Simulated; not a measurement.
# CaO (Lime, Fm-3m) under biaxial strain in the (001) plane, part 2 of 3

Aim: how do the optical modes of CaO (Lime, Fm-3m) shift and split under this strain?

DFT LDA, scalar-relativistic, plane waves, PAW; PAW set soft_1.

So far. Step 3 (Tight relaxation): The forces vanish by symmetry and the pressure is -0.003 GPa, within the tolerances set. The cell now holds 13.04 Å³/atom.

### 4. Zone-centre response at rest

The modes at rest are the reference of the series, and the response to a field gives the dielectric tensor and the Born charges.

Contents of input.yaml:

```yaml
crystal:
  lattice:
    - [0.0, 2.3536805521, 2.3536805521]
    - [2.3536805521, 0.0, 2.3536805521]
    - [2.3536805521, 2.3536805521, 0.0]
  atoms:
    - { symbol: O, position: [0.5, 0.5, 0.5] }
    - { symbol: Ca, position: [0.0, 0.0, 0.0] }
kpoints:
  mp_grid: { grid: [8, 8, 8] }
hamiltonian:
  xc: lda
  pseudopotentials: { kind: paw, paw: { folder: soft_1 }, xc_functional: pbe }
scf:
  occupations: { method: fixed }
output:
  eigenvalues: true
phonons:
  method: dfpt
  dielectric: true
  rigid_motions: translations
```

Started as:

```sh
$ dft run input.yaml --threads 4 --pin off --max-ram 10240MiB --backend cpu --events-out ev --progress --plain --runs-dir out
```

Numbers of over 12 decimals in the logs are rounded to 6 here.

Log:

```text
[...]
Crystal: 2 atoms, lattice volume = 26.078 Å³
Basis set: ecut = 420 eV, 531 PW (Γ), exchange–correlation on 48×48×48 points (8 copies of the dense FFT grid, shifted against one another)
Bands: 12, of which v1, the nominal top of the filled ones, is band 8 counted from 1 (7 counted from 0)
Symmetry: 48 space group operations
k-points: 59 of 512 (irreducible under 8 space group operations, time reversal used)
[...]
SCF iter   1: F=—  HF=-2332.354627 eV  |F-HF|=—  |Δ(HF+E_count)|=         —  Δρ=1.11e-1  dr2=2.89e0  ethr=3.10e-3  ⟨swp⟩=4.0  Hψ=4151  notcnv=0  defer=6
[...]
SCF iter   9: F=-2331.648079 eV  HF=-2331.648079 eV  |F-HF|=3.64e-12  |Δ(HF+E_count)|=  2.23e-11  Δρ=1.01e-7  dr2=2.91e-12  ethr=1.00e-12  ⟨swp⟩=7.2  Hψ=4286  notcnv=0
SCF 1 converged in 9 iterations: F = -2331.648079 eV  dr2 = 2.91e-12
[...]
DFPT response loops at Γ: preconditioner auto → none (the input reference at scf.mixing.eps_inf says where Resta's filter doesn't serve); β = 0.50; Broyden in place of MSR1
── the response to a field inside a basis, on 8×8×8 k-points: an SCF that follows is theirs, and a resumed run solves both again ──
Bands: 9, of which v1, the nominal top of the filled ones, is band 8 counted from 1 (7 counted from 0)
k-points: 60 of 512 (irreducible under 12 space group operations)
[...]
Eigensolver: Dense (60 Hₖ)
SCF iter   1: F=—  HF=-2331.649956 eV  |F-HF|=—  |Δ(HF+E_count)|=         —  Δρ=5.84e-4  dr2=1.29e-5  ethr=1.00e-1
[...]
SCF iter   4: F=-2331.649954 eV  HF=-2331.649954 eV  |F-HF|=1.04e-9  |Δ(HF+E_count)|=   9.20e-7  Δρ=1.41e-5  dr2=1.48e-8  ethr=2.56e-8
SCF 1 converged in 4 iterations: F = -2331.649954 eV  dr2 = 1.48e-8
[...]
SCF converged after 9 iterations
Free energy (F): -2331.648079 eV
[...]
Internal energy: -2331.648079 eV  (E = F + TS)
E sigma→0 (E₀):  -2331.648079 eV
Fermi energy:    8.007815 eV
[...]
--- Band table (eV; the first three rows and the last of 59) ---
  k-point 0: bands = [... 4 lower, -7.3202, 8.0078, 8.0078, 8.0078, 13.0990, 14.2775, 14.2775, 14.2775]
  k-point 1: bands = [... 4 lower, -7.0142, 7.4393, 7.7681, 7.7681, 13.7918, 14.2416, 14.5682, 14.5682]
  k-point 2: bands = [... 4 lower, -6.4388, 6.3622, 7.2602, 7.2602, 14.3292, 15.2787, 15.3343, 15.3343]
  k-point 58: bands = [... 4 lower, -6.5413, 6.5980, 6.9379, 6.9379, 14.3960, 14.3960, 16.8291, 17.9781]
--- Phonons (Γ-DFPT): 2 representative perturbations + reference, on 59 of 512 k-points (Σ response iterations 7) ---
  k mesh reduced under 8 symmetry operations, with k and −k counted as one. Each operation leaves every solved perturbation unchanged. A smaller set is not considered because the run solves the response to a homogeneous field
  ASR residual: 7.795e-5 → 0.000e0 eV/Å²; symmetrization residual: 1.687e-8 eV/Å²
  ASR residual per site (eV/Å²): 7.80e-5 1.09e-5
  Γ frequencies (cm⁻¹): 0.00 0.00 0.00 290.66 290.66 290.66
  ε∞ (high-frequency dielectric tensor):
        3.881526     0.000000    -0.000000
        0.000000     3.881526     0.000000
       -0.000000     0.000000     3.881526
  ε⁰ (static dielectric tensor: ions relaxed, cell fixed):
       14.896847    -0.000000     0.000000
       -0.000000    14.896847    -0.000000
        0.000000    -0.000000    14.896847
  ε⁰ − ε∞ (ionic part):
       11.015321    -0.000000     0.000000
       -0.000000    11.015321    -0.000000
        0.000000    -0.000000    11.015321
  softest optical mode at Γ: 290.66 cm⁻¹; the repairs (sum rule, projections) moved no ω² at Γ by more than (1.15 cm⁻¹)²
  Born effective charges Z* (e; rows j = field, columns β = displacement):
    site 0:
        -2.37474   -0.00000    0.00000
         0.00000   -2.37474    0.00000
        -0.00000   -0.00000   -2.37474
    site 1:
         2.37474    0.00000   -0.00000
        -0.00000    2.37474   -0.00000
         0.00000    0.00000    2.37474
  Z* charge neutrality: 5.098e-4 e pre-enforcement
  solved inside a basis spanned on kpoints, on 8×8×8 k-points, its susceptibility summed on 12×12×12: ε∞ is read to err by 8.8e-3, Z* by 1.1e-2 e (field_mesh: kpoints solves on kpoints); Z* is corrected for what the basis lacks
  optical modes at Γ without the LO–TO term, one row a degenerate level:
      ω (cm⁻¹)  modes    IR ((D/Å)²/amu)
        290.66      3            34.1350
  optical modes at Γ + LO–TO along q̂ = [1.0000, 0.0000, 0.0000]:
      ω (cm⁻¹)  modes    IR ((D/Å)²/amu)
        290.66      2            22.7567
        569.42      1            11.3783
  optical modes at Γ + LO–TO along q̂ = [0.0000, 1.0000, 0.0000]:
      ω (cm⁻¹)  modes    IR ((D/Å)²/amu)
        290.66      2            22.7567
        569.42      1            11.3783
  optical modes at Γ + LO–TO along q̂ = [0.0000, 0.0000, 1.0000]:
      ω (cm⁻¹)  modes    IR ((D/Å)²/amu)
        290.66      2            22.7567
        569.42      1            11.3783
```

Elapsed: 14 s, on 4 threads of Intel Xeon at 2.50GHz (Skylake/Cascade Lake), shared host; peak memory 0.41 GiB; 42 s of CPU time.

In the SCF lines HF is the Harris–Foulkes energy and dr2 the Hartree energy of the density residual, in eV; the loop may stop once dr2 is under the threshold and the program's other checks hold. Hψ counts applications of the Hamiltonian.

This step gave:

| Quantity | Value |
| --- | --- |
| sum-rule residual before enforcement | 7.80e-5 eV/Å² |
| miss of the charge sum rule | 5.10e-4 e |
| estimated error of the dielectric tensor | 0.008776 |
| estimated error of the Born charges | 0.01084 e |
| point group | m-3m |
| highest optical mode at the zone centre (no LO-TO term) | 290.7 cm⁻¹ |
| lowest optical zone-centre mode | 290.7 cm⁻¹ |
| mean high-frequency dielectric constant | 3.882 |
| largest Born charge (third of the trace) | -2.375 e |
| mean static dielectric constant | 14.90 |
| top of the zone-centre spectrum with the field | 569.4 cm⁻¹ |

Without the LO-TO term. Patterns of degenerate modes are one choice out of their space. The modes at Γ (shares of kinetic energy by element, %):

```
mode  frequency (cm⁻¹)  symmetry  O %  Ca %
   1               0.0  acoustic   29    71
   2               0.0  acoustic   29    71
   3               0.0  acoustic   29    71
   4             290.7       T1u   71    29
   5             290.7       T1u   71    29
   6             290.7       T1u   71    29
```

Displacements in mode 6 (290.7 cm⁻¹), the largest set to 1:
```
O1   0.00  0.00  1.00
Ca2  0.00  0.00 -0.40
```

Optical modes at the zone centre, without and with the macroscopic field of the longitudinal modes; each column is sorted by frequency, so a row need not hold one and the same mode. Modes with and without the field, by row:

```
rank among optical modes  no field (cm⁻¹)  q along (1, 0, 0) (cm⁻¹)
                       1            290.7                     290.7
                       2            290.7                     290.7
                       3            290.7                     569.4
```

Born charge (rows field, columns displacement) (e), principal values of the symmetric part by kind of site:

```
atom  atoms with these values    low  middle   high   mean
  O1                        1  -2.37   -2.37  -2.37  -2.37
 Ca2                        1   2.37    2.37   2.37   2.37
```

In full for Ca2:

```
2.37 0.00 0.00
0.00 2.37 0.00
0.00 0.00 2.37
```

High-frequency dielectric tensor:

```
3.88 0.00 0.00
0.00 3.88 0.00
0.00 0.00 3.88
```

Static dielectric tensor (ions relaxed, fixed cell):

```
14.90  0.00  0.00
 0.00 14.90  0.00
 0.00  0.00 14.90
```

Transverse modes. Lines of the infrared spectrum (strongest = 100):

```
position (cm⁻¹)  label  relative intensity
            291    T1u                 100
```

Before it was imposed, the acoustic sum rule was missed by 7.8e-5 eV/Å² and the charge sum rule by 5.1e-4 e. Small misses are needed for a sound result but don't prove that mesh and cutoff are converged. The lowest optical mode is real, 291 cm⁻¹.

### 5. Relaxation of a member: biaxial strain of +4 % in the (001) plane

The cell takes a biaxial strain of +4 % in the (001) plane. The strained lengths are held, while the rest of the cell and the atoms relax.

input.yaml, the sections that differ from step 4:

```yaml
crystal:
  lattice:
    - [0.0, 2.4478277741, 2.3216480536]
    - [2.4478277741, 0.0, 2.3216480536]
    - [2.4478277741, 2.4478277741, 0.0]
  atoms:
    - { symbol: O, position: [0.5, 0.5, 0.5] }
    - { symbol: Ca, position: [0.0, 0.0, 0.0] }
  conventional_axes: [[-1, 1, 1], [1, -1, 1], [1, 1, -1]]
output:
  forces: true
  stress: true
  eigenvalues: true
relax:
  adjacent_minimum: "off"
  f_tol: 0.001
  max_steps: 60
  cell: { stress_tol: 0.01, fix: [a, b, gamma] }
# kpoints, hamiltonian, scf: as in step 4
# phonons: removed
```

Log:

```text
[...]
Crystal: 2 atoms, lattice volume = 27.822 Å³
Basis set: ecut = 420 eV, 535 PW (Γ)
Bands: 12, of which v1, the nominal top of the filled ones, is band 8 counted from 1 (7 counted from 0)
Symmetry: 16 space group operations
[...]
k-points: 59 of 512
[...]
k-point 58: bands = [... 4 lower, -7.6576, 6.2462, 6.8352, 6.8352, 10.6799, 15.4327, 16.2262, 16.8842]
--- Relaxed structure (4 steps of the walk, 4 accepted, 2 SCFs on fresh bases) ---
[...]
cell:  # Å, volume = 27.7052 Å³
    - [0.0, 2.4478277741, 2.311907]
    - [2.4478277741, 0.0, 2.311907]
    - [2.4478277741, 2.4478277741, 0.0]
  atoms:
    - { symbol: O, position: [0.5, 0.5, 0.5] }
    - { symbol: Ca, position: [0, 0, 0] }
[key lines of the parts left out:]
SCF converged after 5 iterations
Free energy (F): -2331.583024 eV
Fermi energy:    7.422474 eV
P = ⅓ Tr σ = -5.9941 GPa (-59.941 kbar)
```

Elapsed: 6.2 s, on 4 threads; peak memory 0.32 GiB; 17 s of CPU time.

The steps of the relaxation:

```csv
step,energy less that of the first step (eV),largest force component (eV/Å),pressure (GPa),volume (Å³)
1,0.0000,0.0000,-6.53,27.82
2,-0.0006,0.0000,-6.11,27.73
3,-0.0007,0.0000,-5.99,27.71
4*,-0.0004,0.0000,-6.00,27.71
5,-0.0004,0.0000,-5.99,27.71
6*,-0.0004,0.0000,-5.99,27.71
```

Relaxation steps marked * repeat the geometry before them on a plane-wave basis chosen anew for their cell, so energy and pressure can jump there.

The run keeps the 16 symmetry operations that it works with, so distortions that break them were not tested.

```
conventional cell, symmetrised  before  after  change
                         a (Å)   3.462  3.462  -0.0 %
                         b (Å)   3.462  3.462  -0.0 %
                         c (Å)   4.643  4.624  -0.4 %
              volume (Å³/atom)   13.91  13.85  -0.4 %
```

Final coordinates:

```
O Ca
1.0
     0.00000    2.44783    2.31191
     2.44783    0.00000    2.31191
     2.44783    2.44783    0.00000
O Ca
1 1
Direct
  0.50000 0.50000 0.50000
  0.00000 0.00000 0.00000
```

This step gave:

```yaml
pressure: -5.994 GPa
gap_on_the_k_mesh: 3.257 eV
volume_per_atom: 13.85 Å³
```

The forces vanish by symmetry.

The cell shrank by 0.4 % in volume.

### 6. Modes of this member: biaxial strain of +4 % in the (001) plane

The zone-centre modes follow for biaxial strain of +4 % in the (001) plane, with the response to a field.

input.yaml, the sections that differ from step 5:

```yaml
crystal:
  lattice:
    - [0.0, 2.4478277741, 2.311906691]
    - [2.4478277741, 0.0, 2.311906691]
    - [2.4478277741, 2.4478277741, 0.0]
  atoms:
    - { symbol: O, position: [0.5, 0.5, 0.5] }
    - { symbol: Ca, position: [0.0, 0.0, 0.0] }
output:
  eigenvalues: true
phonons:
  method: dfpt
  dielectric: true
  rigid_motions: translations
# kpoints, hamiltonian, scf: as in step 5
# relax: removed
```

Log:

```text
[...]
Crystal: 2 atoms, lattice volume = 27.705 Å³
Basis set: ecut = 420 eV, 535 PW (Γ), exchange–correlation on 48×48×48 points (8 copies of the dense FFT grid, shifted against one another)
Bands: 12, of which v1, the nominal top of the filled ones, is band 8 counted from 1 (7 counted from 0)
Symmetry: 16 space group operations
k-points: 150 of 512 (irreducible under 2 space group operations, time reversal used)
[...]
SCF iter   1: F=—  HF=-2332.364604 eV  |F-HF|=—  |Δ(HF+E_count)|=         —  Δρ=1.14e-1  dr2=3.29e0  ethr=3.10e-3  ⟨swp⟩=4.1  Hψ=10582  notcnv=0  defer=11
[...]
SCF iter   8: F=-2331.583024 eV  HF=-2331.583024 eV  |F-HF|=3.23e-11  |Δ(HF+E_count)|=   1.81e-9  Δρ=4.43e-7  dr2=4.82e-11  ethr=1.00e-12  ⟨swp⟩=6.1  Hψ=12453  notcnv=0
SCF 1 converged in 8 iterations: F = -2331.583024 eV  dr2 = 4.82e-11
[...]
NSCF: frozen V_eff on 3 k-points
[...]
Bands: 9, of which v1, the nominal top of the filled ones, is band 8 counted from 1 (7 counted from 0)
k-points: 144 of 512 (irreducible under 4 space group operations)
[...]
Eigensolver: Dense (144 Hₖ)
SCF iter   1: F=—  HF=-2331.585078 eV  |F-HF|=—  |Δ(HF+E_count)|=         —  Δρ=5.83e-4  dr2=1.37e-5  ethr=1.00e-1
[...]
SCF iter   4: F=-2331.585075 eV  HF=-2331.585075 eV  |F-HF|=1.44e-9  |Δ(HF+E_count)|=   1.08e-6  Δρ=1.43e-5  dr2=1.65e-8  ethr=3.06e-8
SCF 1 converged in 4 iterations: F = -2331.585075 eV  dr2 = 1.65e-8
[...]
SCF converged after 8 iterations
Free energy (F): -2331.583024 eV
[...]
Internal energy: -2331.583024 eV  (E = F + TS)
E sigma→0 (E₀):  -2331.583024 eV
Fermi energy:    7.422471 eV
[...]
--- Band table (eV; the first three rows and the last of 150) ---
  k-point 0: bands = [... 4 lower, -7.9046, 7.2641, 7.2641, 7.4225, 11.7865, 13.3382, 13.3382, 13.7276]
  k-point 1: bands = [... 4 lower, -7.6648, 6.7552, 7.0541, 7.1526, 12.4657, 13.3861, 13.6317, 13.8819]
  k-point 2: bands = [... 4 lower, -7.1810, 5.7398, 6.6075, 6.6568, 13.4736, 13.9212, 14.3992, 14.5022]
  k-point 149: bands = [... 4 lower, -7.6576, 6.2462, 6.8352, 6.8352, 10.6799, 15.4327, 16.2262, 16.8842]
[...]
ASR residual: 3.993e-4 → 0.000e0 eV/Å²; symmetrization residual: 5.164e-7 eV/Å²
  ASR residual per site (eV/Å²): 1.68e-4 3.99e-4
  Γ frequencies (cm⁻¹): 0.00 0.00 0.00 187.87 187.87 346.63
  ε∞ (high-frequency dielectric tensor):
        3.823746     0.000000     0.000000
        0.000000     3.823746     0.000000
        0.000000     0.000000     3.888874
  ε⁰ (static dielectric tensor: ions relaxed, cell fixed):
       27.059616     0.000000     0.000000
        0.000000    27.059616     0.000000
        0.000000     0.000000    11.775173
  ε⁰ − ε∞ (ionic part):
       23.235869     0.000000     0.000000
        0.000000    23.235869     0.000000
        0.000000     0.000000     7.886300
[...]
Born effective charges Z* (e; rows j = field, columns β = displacement):
    site 0:
        -2.29776    0.00000    0.00000
         0.00000   -2.29776    0.00000
         0.00000    0.00000   -2.46991
    site 1:
         2.29776    0.00000    0.00000
         0.00000    2.29776    0.00000
         0.00000    0.00000    2.46991
  Z* charge neutrality: 1.275e-3 e pre-enforcement
[...]
optical modes at Γ without the LO–TO term, one row a degenerate level:
      ω (cm⁻¹)  modes    IR ((D/Å)²/amu)
        187.87      2            21.3053
        346.63      1            12.3086
  optical modes at Γ + LO–TO along q̂ = [1.0000, 0.0000, 0.0000]:
      ω (cm⁻¹)  modes    IR ((D/Å)²/amu)
        187.87      1            10.6527
        346.63      1            12.3086
        499.76      1            10.6527
  optical modes at Γ + LO–TO along q̂ = [0.0000, 1.0000, 0.0000]:
      ω (cm⁻¹)  modes    IR ((D/Å)²/amu)
        187.87      1            10.6527
        346.63      1            12.3086
        499.76      1            10.6527
  optical modes at Γ + LO–TO along q̂ = [0.0000, 0.0000, 1.0000]:
      ω (cm⁻¹)  modes    IR ((D/Å)²/amu)
        187.87      2            21.3053
        603.17      1            12.3086
```

It took 32 s on 4 threads; peak memory 0.54 GiB.

Numbers from this step:

* sum-rule residual before enforcement: 3.99e-4 eV/Å²
* miss of the charge sum rule: 0.001275 e
* estimated error of the dielectric tensor: 0.008928
* estimated error of the Born charges: 0.01166 e
* point group: 4/mmm
* highest optical mode at the zone centre (no LO-TO term): 346.6 cm⁻¹
* lowest optical zone-centre mode: 187.9 cm⁻¹
* mean high-frequency dielectric constant: 3.845
* largest Born charge (third of the trace): -2.355 e
* mean static dielectric constant: 21.96
* top of the zone-centre spectrum with the field: 603.2 cm⁻¹

Without the LO-TO term. Patterns of degenerate modes are one choice out of their space. Modes at Γ, with each element's share of the kinetic energy:

| mode | frequency (cm⁻¹) | symmetry | O % | Ca % |
| --- | --- | --- | --- | --- |
| 1 | 0.0 | acoustic | 29 | 71 |
| 2 | 0.0 | acoustic | 29 | 71 |
| 3 | 0.0 | acoustic | 29 | 71 |
| 4 | 187.9 | Eu | 71 | 29 |
| 5 | 187.9 | Eu | 71 | 29 |
| 6 | 346.6 | A2u | 71 | 29 |

Displacements in mode 5 (187.9 cm⁻¹), the largest set to 1:
```
O1   0.00  1.00  0.00
Ca2  0.00 -0.40  0.00
```

Displacements in mode 6 (346.6 cm⁻¹), the largest set to 1:
```
O1   0.00  0.00  1.00
Ca2  0.00  0.00 -0.40
```

Transverse modes. Infrared lines, with heights relative to the strongest:

| position (cm⁻¹) | label | relative intensity |
| --- | --- | --- |
| 188 | Eu | 100 |
| 347 | A2u | 58 |

Without the LO-TO term the lowest optical mode is real, 188 cm⁻¹, and the highest lies at 346.6 cm⁻¹.

### 7. A member of the series: biaxial strain of -4 % in the (001) plane

The cell takes a biaxial strain of -4 % in the (001) plane. The strained lengths are held, while the rest of the cell and the atoms relax.

input.yaml, the sections that differ from step 6:

```yaml
crystal:
  lattice:
    - [0.0, 2.2595333301, 2.3899918311]
    - [2.2595333301, 0.0, 2.3899918311]
    - [2.2595333301, 2.2595333301, 0.0]
  atoms:
    - { symbol: O, position: [0.5, 0.5, 0.5] }
    - { symbol: Ca, position: [0.0, 0.0, 0.0] }
  conventional_axes: [[-1, 1, 1], [1, -1, 1], [1, 1, -1]]
output:
  forces: true
  stress: true
  eigenvalues: true
relax:
  adjacent_minimum: "off"
  f_tol: 0.001
  max_steps: 60
  cell: { stress_tol: 0.01, fix: [a, b, gamma] }
# kpoints, hamiltonian, scf: as in step 6
# phonons: removed
```

Log:

```text
[...]
Crystal: 2 atoms, lattice volume = 24.404 Å³
Basis set: ecut = 420 eV, 491 PW (Γ)
Bands: 12, of which v1, the nominal top of the filled ones, is band 8 counted from 1 (7 counted from 0)
Symmetry: 16 space group operations
[...]
k-points: 59 of 512
[...]
k-point 58: bands = [... 4 lower, -6.4805, 7.2618, 8.5511, 8.5511, 12.2919, 17.7291, 18.3710, 19.1193]
--- Relaxed structure (5 steps of the walk, 5 accepted, 2 SCFs on fresh bases) ---
[...]
cell:  # Å, volume = 24.5370 Å³
    - [0.0, 2.2595333301, 2.403003]
    - [2.2595333301, 0.0, 2.403003]
    - [2.2595333301, 2.2595333301, 0.0]
  atoms:
    - { symbol: O, position: [0.500000, 0.500000, 0.500000] }
    - { symbol: Ca, position: [0, 0, 0] }
[key lines of the parts left out:]
SCF converged after 5 iterations
Free energy (F): -2331.557495 eV
Fermi energy:    8.834764 eV
P = ⅓ Tr σ = 10.2731 GPa (102.731 kbar)
```

Run time: 6.2 s. Hardware: 4 threads; peak memory 0.32 GiB.

Relaxation path:

| step | energy less that of the first step (eV) | largest force component (eV/Å) | pressure (GPa) | volume (Å³) |
| --- | --- | --- | --- | --- |
| 1 | 0.0000 | 0.0000 | 10.99 | 24.40 |
| 2 | -0.0002 | 0.0000 | 10.45 | 24.50 |
| 3 | -0.0002 | 0.0000 | 10.28 | 24.53 |
| 4 | -0.0002 | 0.0000 | 10.27 | 24.53 |
| 5* | -0.0005 | 0.0000 | 10.29 | 24.53 |
| 6 | -0.0005 | 0.0000 | 10.27 | 24.54 |
| 7* | -0.0005 | 0.0000 | 10.27 | 24.54 |

Relaxation steps marked * repeat the geometry before them on a plane-wave basis chosen anew for their cell, so energy and pressure can jump there.

The run keeps the 16 symmetry operations that it works with, so distortions that break them were not tested.

| conventional cell, symmetrised | before | after | change |
| --- | --- | --- | --- |
| a (Å) | 3.195 | 3.195 | +0.0 % |
| b (Å) | 3.195 | 3.195 | +0.0 % |
| c (Å) | 4.780 | 4.806 | +0.5 % |
| volume (Å³/atom) | 12.20 | 12.27 | +0.5 % |

The relaxed structure:

```xyz
2
Lattice="0.0000 2.2595 2.4030 2.2595 0.0000 2.4030 2.2595 2.2595 0.0000" Properties=species:S:1:pos:R:3 pbc="T T T"
O     2.2595    2.2595    2.4030
Ca    0.0000    0.0000    0.0000
```

This step gave:

```
pressure          : 10.27 GPa
gap on the k-mesh : 3.267 eV
volume per atom   : 12.27 Å³
```

The forces vanish by symmetry.

The cell grew by 0.5 % in volume.

(Continued in part 3 of 3.)

[Logs are printed without paths, hosts, clocks, repeated set-up lines and the standing remarks that a program may print on its own settings, such as how far it seeks lower states.]

[Hosts, paths, dates, database ids (printed as entryN), source tags and the programs' standing remarks are cut or masked in the printed files.]
